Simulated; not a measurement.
**Magnetic state of KNiF3 from several starts**

Wanted: the moments of KNiF3 and the energy of each order that was tried.

Program: an electronic-structure code. Level of theory: PBE with U = 6 eV on Ni d; plane-wave spin-polarised DFT, collinear, PAW, self-consistent single point; PAW set soft_1. Results are calculated unless marked as measured.

Most raw output is cut from this account.

The database entry behind the starting cell differs from later determinations by our own check (about 0.35 % short), so it need not match the best structure at ambient conditions.

## 1. Starting point

It takes space group Pm-3m (No. 221, cubic). Conventional cell: a = 4.000 Å, b = 4.000 Å, c = 4.000 Å, α = 90.00°, β = 90.00°, γ = 90.00°. Nearest to K lie 12 F at 2.83 Å. Nearest to Ni lie 6 F at 2.00 Å. Nearest to F lie 2 Ni at 2.00 Å and 4 K at 2.83 Å. Farther neighbours and most contacts between anions are not listed.

## 2. Start 1: ferro +

A self-consistent run from these starting moments shows which magnetic state they lead to.

All moments start parallel, the simplest order.

The input, input.yaml:

```yaml
crystal:
  lattice:
    - [4.0, 0.0, 0.0]
    - [0.0, 4.0, 0.0]
    - [0.0, 0.0, 4.0]
  atoms:
    - { symbol: K, position: [0.0, 0.0, 0.0] }
    - { symbol: Ni, position: [0.5, 0.5, 0.5], spin: 2.0 }
    - { symbol: F, position: [0.5, 0.5, 0.0] }
    - { symbol: F, position: [0.0, 0.5, 0.5] }
    - { symbol: F, position: [0.5, 0.0, 0.5] }
magnetization:
  spin_polarized: true
kpoints:
  mp_grid: { grid: [6, 6, 6] }
hamiltonian:
  xc: pbe
  hubbard:
    sites: [{ species: Ni, l: d, u_eff: 6.0 }]
    projectors: ortho-atomic
  pseudopotentials: { kind: paw, paw: { folder: soft_1 } }
scf:
  occupations: { method: fermi_dirac, width: 0.05 }
checkpoint:
  write: ground.run
  compress: false
  write_wavefunctions: false
  write_every: 100000
```

On the command line:

```
dft run input.yaml --threads 4 --pin off --max-ram 8192MiB --backend cpu --events-out ev --progress --plain --runs-dir out
```

It took 2.5 s on 4 threads of INTEL XEON PLATINUM 8581C at 2.10GHz (Emerald Rapids), shared host; peak memory 0.63 GiB; 8.6 s of CPU time.

Site moment by atom:

```tsv
atom	site moment (μB)
K1	0.00
Ni2	1.76
F3	0.05
F4	0.05
F5	0.05
```

The run ends ferromagnetic, with moments up to 1.76 μB.

## 3. Start 2: antiferro q=(0,1/2,1/2) +−

Wavevectors q are in fractions of the reciprocal vectors of the first cell as typed.

Now an order with opposed moments, at the same cutoff and smearing.

To compare like with like, the orbital state of the lowest run so far is carried over.

The cell is doubled to 10 atoms to hold this order.

The input, input.yaml:

```yaml
crystal:
  lattice:
    - [4.0, 0.0, 0.0]
    - [0.0, 8.0, 0.0]
    - [0.0, 4.0, 4.0]
  atoms:
    - { symbol: K, position: [0.0, 0.0, 0.0] }
    - { symbol: K, position: [0.0, 0.5, 0.0] }
    - { symbol: Ni, position: [0.5, 0.0, 0.5], spin: 2.0 }
    - { symbol: Ni, position: [0.5, 0.5, 0.5], spin: -2.0 }
    - { symbol: F, position: [0.5, 0.25, 0.0] }
    - { symbol: F, position: [0.5, 0.75, 0.0] }
    - { symbol: F, position: [0.0, 0.0, 0.5] }
    - { symbol: F, position: [0.0, 0.5, 0.5] }
    - { symbol: F, position: [0.5, 0.75, 0.5] }
    - { symbol: F, position: [0.5, 0.25, 0.5] }
magnetization:
  spin_polarized: true
kpoints:
  mp_grid: { grid: [6, 3, 6] }
hamiltonian:
  xc: pbe
  hubbard:
    occupation_matrices:
      a1_more:
        matrix:
          - [0.9976, 0.0, 0.0, 0.0, 0.0]
          - [0.0, 0.998, 0.0, 0.0, 0.0]
          - [0.0, 0.0, 0.998, 0.0, 0.0]
          - [0.0, 0.0, 0.0, 0.9976, 0.0]
          - [0.0, 0.0, 0.0, 0.0, 0.998]
      a1_less:
        matrix:
          - [0.106, 0.0, 0.0, 0.0, 0.0]
          - [0.0, 0.998, 0.0, 0.0, 0.0]
          - [0.0, 0.0, 0.998, 0.0, 0.0]
          - [0.0, 0.0, 0.0, 0.106, 0.0]
          - [0.0, 0.0, 0.0, 0.0, 0.998]
    sites:
      - { site: 2, l: d, u_eff: 6.0, starting_ns: [{ spin: up, occupation_matrix: a1_more }, { spin: down, occupation_matrix: a1_less }] }
      - { site: 3, l: d, u_eff: 6.0, starting_ns: [{ spin: up, occupation_matrix: a1_less }, { spin: down, occupation_matrix: a1_more }] }
    projectors: ortho-atomic
  pseudopotentials: { kind: paw, paw: { folder: soft_1 } }
scf:
  occupations: { method: fermi_dirac, width: 0.05 }
  lower_state_search: "off"
checkpoint:
  write: ground.run
  compress: false
  write_wavefunctions: false
  write_every: 100000
```

Wall time 2.8 s (4 threads); peak memory 0.72 GiB; 9.9 s of CPU time.

Site moment by atom:

```tsv
atom	site moment (μB)
K1	0.00
K2	0.00
Ni3	1.74
Ni4	-1.74
F5	0.00
F6	0.00
F7	0.04
F8	-0.04
F9	0.00
F10	0.00
```

The run ends antiferromagnetic, with moments up to 1.74 μB, 8.93 meV an atom below the first run in free energy.

## 4. Order 3, typed as antiferro q=(1/2,1/2,1/2) +−

The density is converged from the given moments; the state reached depends on that start.

The shells start from the occupation matrices of the lowest run so far, in the hope that the orders share one orbital state.

The cell is doubled to 10 atoms to hold this order.

This run holds the same structure in another cell (a 4.000 → 8.000 Å, b 8.000 → 5.657 Å, α 45.0 → 60.0°, β 90.0 → 45.0°, γ 90.0 → 45.0°).

The input, input.yaml:

```yaml
crystal:
  lattice:
    - [8.0, 0.0, 0.0]
    - [4.0, 4.0, 0.0]
    - [4.0, 0.0, 4.0]
  atoms:
    - { symbol: K, position: [0.0, 0.0, 0.0] }
    - { symbol: K, position: [0.5, 0.0, 0.0] }
    - { symbol: Ni, position: [0.75, 0.5, 0.5], spin: 2.0 }
    - { symbol: Ni, position: [0.25, 0.5, 0.5], spin: -2.0 }
    - { symbol: F, position: [0.0, 0.5, 0.0] }
    - { symbol: F, position: [0.5, 0.5, 0.0] }
    - { symbol: F, position: [0.5, 0.5, 0.5] }
    - { symbol: F, position: [0.0, 0.5, 0.5] }
    - { symbol: F, position: [0.0, 0.0, 0.5] }
    - { symbol: F, position: [0.5, 0.0, 0.5] }
magnetization:
  spin_polarized: true
kpoints:
  mp_grid: { grid: [3, 6, 6] }
hamiltonian:
  xc: pbe
  hubbard:
    occupation_matrices:
      a1_more:
        matrix:
          - [0.9961, 0.0, 0.0, -0.0004, 0.0]
          - [0.0, 0.998, 0.0, 0.0, 0.0]
          - [0.0, 0.0, 0.998, 0.0, 0.0]
          - [-0.0004, 0.0, 0.0, 0.9966, 0.0]
          - [0.0, 0.0, 0.0, 0.0, 0.998]
      a1_less:
        matrix:
          - [0.1178, 0.0, 0.0, 0.0046, 0.0]
          - [0.0, 0.998, 0.0, 0.0, 0.0]
          - [0.0, 0.0, 0.998, 0.0, 0.0]
          - [0.0046, 0.0, 0.0, 0.1125, 0.0]
          - [0.0, 0.0, 0.0, 0.0, 0.998]
    sites:
      - { site: 2, l: d, u_eff: 6.0, starting_ns: [{ spin: up, occupation_matrix: a1_more }, { spin: down, occupation_matrix: a1_less }] }
      - { site: 3, l: d, u_eff: 6.0, starting_ns: [{ spin: up, occupation_matrix: a1_less }, { spin: down, occupation_matrix: a1_more }] }
    projectors: ortho-atomic
  pseudopotentials: { kind: paw, paw: { folder: soft_1 } }
scf:
  occupations: { method: fermi_dirac, width: 0.05 }
  lower_state_search: "off"
checkpoint:
  write: ground.run
  compress: false
  write_wavefunctions: false
  write_every: 100000
```

Run time: 4.3 s. Hardware: 4 threads; peak memory 0.83 GiB; 16 s of CPU time.

Site moment by atom:

```tsv
atom	site moment (μB)
K1	0.00
K2	0.00
Ni3	1.73
Ni4	-1.73
F5	0.00
F6	0.00
F7	0.00
F8	0.00
F9	0.00
F10	0.00
```

The run ends antiferromagnetic, with moments up to 1.73 μB, 12.9 meV an atom below the first run in free energy.

## 5. Order 4, typed as antiferro q=(0,0,1/2) +−

To compare like with like, the orbital state of the lowest run so far is carried over.

This order needs a doubled cell of 10 atoms.

This run holds the same structure in another cell (a 8.000 → 4.000 Å, b 5.657 → 4.000 Å, c 5.657 → 8.000 Å, α 60.0 → 90.0°, β 45.0 → 90.0°, γ 45.0 → 90.0°).

The input, input.yaml:

```yaml
crystal:
  lattice:
    - [4.0, 0.0, 0.0]
    - [0.0, 4.0, 0.0]
    - [0.0, 0.0, 8.0]
  atoms:
    - { symbol: K, position: [0.0, 0.0, 0.0] }
    - { symbol: K, position: [0.0, 0.0, 0.5] }
    - { symbol: Ni, position: [0.5, 0.5, 0.25], spin: 2.0 }
    - { symbol: Ni, position: [0.5, 0.5, 0.75], spin: -2.0 }
    - { symbol: F, position: [0.5, 0.5, 0.0] }
    - { symbol: F, position: [0.5, 0.5, 0.5] }
    - { symbol: F, position: [0.0, 0.5, 0.25] }
    - { symbol: F, position: [0.0, 0.5, 0.75] }
    - { symbol: F, position: [0.5, 0.0, 0.25] }
    - { symbol: F, position: [0.5, 0.0, 0.75] }
magnetization:
  spin_polarized: true
kpoints:
  mp_grid: { grid: [6, 6, 3] }
hamiltonian:
  xc: pbe
  hubbard:
    occupation_matrices:
      a1_more:
        matrix:
          - [0.9959, 0.0, 0.0, 0.0, 0.0]
          - [0.0, 0.998, 0.0, 0.0, 0.0]
          - [0.0, 0.0, 0.998, 0.0, 0.0]
          - [0.0, 0.0, 0.0, 0.9959, 0.0]
          - [0.0, 0.0, 0.0, 0.0, 0.998]
      a1_less:
        matrix:
          - [0.1193, 0.0, 0.0, 0.0, 0.0]
          - [0.0, 0.998, 0.0, 0.0, 0.0]
          - [0.0, 0.0, 0.998, 0.0, 0.0]
          - [0.0, 0.0, 0.0, 0.1193, 0.0]
          - [0.0, 0.0, 0.0, 0.0, 0.998]
    sites:
      - { site: 2, l: d, u_eff: 6.0, starting_ns: [{ spin: up, occupation_matrix: a1_more }, { spin: down, occupation_matrix: a1_less }] }
      - { site: 3, l: d, u_eff: 6.0, starting_ns: [{ spin: up, occupation_matrix: a1_less }, { spin: down, occupation_matrix: a1_more }] }
    projectors: ortho-atomic
  pseudopotentials: { kind: paw, paw: { folder: soft_1 } }
scf:
  occupations: { method: fermi_dirac, width: 0.05 }
  lower_state_search: "off"
checkpoint:
  write: ground.run
  compress: false
  write_wavefunctions: false
  write_every: 100000
```

The job ended after 2.4 s (4 threads; peak memory 0.68 GiB).

The run ends antiferromagnetic, with moments up to 1.75 μB, 4.75 meV an atom below the first run in free energy.

## 6. Run 5 (antiferro q=(0,1/2,1/2) +−)

An open shell under U can end in several orbital states, so this order is run again from the occupation matrices of the lowest run so far.

input.yaml, the sections that differ from step 5:

```yaml
crystal:
  lattice:
    - [4.0, 0.0, 0.0]
    - [0.0, 8.0, 0.0]
    - [0.0, 4.0, 4.0]
  atoms:
    - { symbol: K, position: [0.0, 0.0, 0.0] }
    - { symbol: K, position: [0.0, 0.5, 0.0] }
    - { symbol: Ni, position: [0.5, 0.0, 0.5], spin: 2.0 }
    - { symbol: Ni, position: [0.5, 0.5, 0.5], spin: -2.0 }
    - { symbol: F, position: [0.5, 0.25, 0.0] }
    - { symbol: F, position: [0.5, 0.75, 0.0] }
    - { symbol: F, position: [0.0, 0.0, 0.5] }
    - { symbol: F, position: [0.0, 0.5, 0.5] }
    - { symbol: F, position: [0.5, 0.75, 0.5] }
    - { symbol: F, position: [0.5, 0.25, 0.5] }
kpoints:
  mp_grid: { grid: [6, 3, 6] }
# magnetization, hamiltonian, scf, checkpoint: as in step 5
```

Wall time 2.9 s (4 threads); peak memory 0.72 GiB.

The run ends antiferromagnetic, with moments up to 1.74 μB, 8.93 meV an atom below the first run in free energy.

It ends on the same state as the earlier run of this order.

## 7. Order 6, typed as ferro +

An open shell under U can end in several orbital states, so this order is run again from the occupation matrices of the lowest run so far.

The input, input.yaml:

```yaml
crystal:
  lattice:
    - [4.0, 0.0, 0.0]
    - [0.0, 4.0, 0.0]
    - [0.0, 0.0, 4.0]
  atoms:
    - { symbol: K, position: [0.0, 0.0, 0.0] }
    - { symbol: Ni, position: [0.5, 0.5, 0.5], spin: 2.0 }
    - { symbol: F, position: [0.5, 0.5, 0.0] }
    - { symbol: F, position: [0.0, 0.5, 0.5] }
    - { symbol: F, position: [0.5, 0.0, 0.5] }
magnetization:
  spin_polarized: true
kpoints:
  mp_grid: { grid: [6, 6, 6] }
hamiltonian:
  xc: pbe
  hubbard:
    occupation_matrices:
      a1_more:
        matrix:
          - [0.9959, 0.0, 0.0, 0.0, 0.0]
          - [0.0, 0.998, 0.0, 0.0, 0.0]
          - [0.0, 0.0, 0.998, 0.0, 0.0]
          - [0.0, 0.0, 0.0, 0.9959, 0.0]
          - [0.0, 0.0, 0.0, 0.0, 0.998]
      a1_less:
        matrix:
          - [0.1193, 0.0, 0.0, 0.0, 0.0]
          - [0.0, 0.998, 0.0, 0.0, 0.0]
          - [0.0, 0.0, 0.998, 0.0, 0.0]
          - [0.0, 0.0, 0.0, 0.1193, 0.0]
          - [0.0, 0.0, 0.0, 0.0, 0.998]
    sites:
      - { site: 1, l: d, u_eff: 6.0, starting_ns: [{ spin: up, occupation_matrix: a1_more }, { spin: down, occupation_matrix: a1_less }] }
    projectors: ortho-atomic
  pseudopotentials: { kind: paw, paw: { folder: soft_1 } }
scf:
  occupations: { method: fermi_dirac, width: 0.05 }
  lower_state_search: "off"
checkpoint:
  write: ground.run
  compress: false
  write_wavefunctions: false
  write_every: 100000
```

The job ended after 1.3 s (4 threads; peak memory 0.42 GiB; 4 s of CPU time).

The run ends ferromagnetic, with moments up to 1.76 μB.

It ends on the same state as the earlier run of this order.

## 8. The states side by side

Lowest of the starts tried; no proof of the ground state. Ranking, by row:

```tsv
typed order	final state	order kept	energy over the lowest (meV an atom)	energy (meV a magnetic atom)	largest moment (μB)	net moment (μB a cell)	atoms
antiferro q=(1/2,1/2,1/2) +-	antiferromagnetic	yes	0	0	1.73	0	10
antiferro q=(0,1/2,1/2) +-	antiferromagnetic	yes	3.986	19.93	1.741	0	10
antiferro q=(0,0,1/2) +-	antiferromagnetic	yes	8.164	40.82	1.752	0	10
ferro +	ferromagnetic	yes	12.91	64.57	1.765	2	5
```

## 9. Check by the couplings

Couplings from a run on the lowest state (constrained moments), for some of the shells:

```tsv
pair	distance (Å)	mean J (meV)	range within the shell (meV)
Ni–Ni	4.00	-5.40	0
Ni–Ni	5.66	-0.0878	0
Ni–Ni	6.93	-0.00241	0
Ni–Ni	8.00	0.0554	0
Ni–Ni	8.94	8.3e-4	0
Ni–Ni	9.80	1.0e-5	0
```

With E = −Σ J e·e over ordered pairs, summed pair by pair out to 11.31 Å, the orders cost (meV a magnetic atom):

```tsv
typed order	self-consistent	from the couplings
antiferro q=(1/2,1/2,1/2) +-	0.0	0.0
antiferro q=(0,1/2,1/2) +-	19.9	20.2
antiferro q=(0,0,1/2) +-	40.8	41.8
ferro +	64.6	64.8
```

## 10. Results

| Property | Result |
| --- | --- |
| lowest state found | antiferromagnetic (typed antiferro q=(1/2,1/2,1/2) +−) |
| largest site moment in that state | 1.73 μB |
| net moment a cell in that state | 0 μB |
| next state | antiferromagnetic, 19.9 meV a magnetic atom higher |

**Reading.** Of the runs that finished, the antiferromagnetic state from the start «antiferro q=(1/2,1/2,1/2) +−» lies lowest, with moments up to 1.73 μB, 20 meV a magnetic atom below the next, another antiferromagnetic state. The moments on Ni change by no more than 2 % between the orders, so they keep their size. The couplings rank the orders as the self-consistent runs do; the largest miss is 0.967 meV, on an order at 40.8 meV.

**Limits.** Only the starts of this study were tried; further patterns, canted and longer-period orders are not in the ranking. The cell is a database entry; whether it is the phase that this substance takes at low temperature was not checked, so the results belong to this structure alone. The program's own search for lower states was off in the run that this rests on.

[Logs and program files are shortened in this print: banners, set-up blocks, solver, clock and traceback lines can be left out without a mark of their own.]

[Logs are printed without paths, hosts, clocks, repeated set-up lines and the standing remarks that a program may print on its own settings, such as how far it seeks lower states.]

[Hosts, paths, dates, database ids (printed as entryN), source tags and the programs' standing remarks are cut or masked in the printed files.]

[Where a cell is said to come from a database of computed structures, the database is the Materials Project.]
